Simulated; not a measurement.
Records of electronic-structure calculations.

**Convergence of a linear-scaling basis for amorphous carbon (96 atoms)**

The cell holds 96 atoms: 96 C. Its edges and angles: a = 8.925 Å, b = 8.925 Å, c = 8.925 Å, α = 90.0°, β = 90.0°, γ = 90.0°. 96 atoms (96 C) placed at random at 2.69 g/cm^3, melted at 6000 K for 10 ps at fixed volume with the Tersoff potential (Tersoff, Phys. Rev. B 39, 5566 (1989)). Quenched from 6000 K to 700 K at 200 K/ps and fixed volume, held 5 ps.

| Item | Value |
| --- | --- |
| method | Kohn-Sham DFT, PBE, PAW (set soft_2), plane waves (and 3 further levels or steps) |
| program | unnamed code |
| settings of one run | cutoff 420 eV, 2×2×2 k-mesh, Gaussian occupations, smearing width 0.05 eV, threads 4, repeats 1×1×1 |
| cost | 10 runs, 23 min in all on 4 threads of Arm Neoverse V2, shared host (the runs of this entry) |
| notes | 10 levels are partly filled, by over 2 % (on the run’s k-points): no clear gap opens at this level. Levels of broken or missing bonds inside a gap of the host would look the same. The pressure of -1.8 GPa is that of one thermal frame, in which the classical model’s bond lengths enter as well as the volume, without the kinetic term. |
| free energy per atom | -249.8637 eV/atom |
| pressure | -1.816 GPa |
| r.m.s. force component | 1.862 eV/Å |
| wall time of the 10 DFT runs | 23 min |

Against plane waves at 420 eV, the forces differ by 1.1 meV/Å (0.060 %) with support functions medium, and by 0.94 meV/Å in the closest run (support functions high). At 96 atoms the fastest of the runs at a preset level, support functions low, takes roughly 1.5 times the time of plane waves (whose run also made extra analyses, so the like-for-like ratio is larger), in 13 SCF cycles against 10.

[Hosts, paths, dates, database ids (printed as entryN), source tags and the programs' standing remarks are cut or masked in the printed files.]
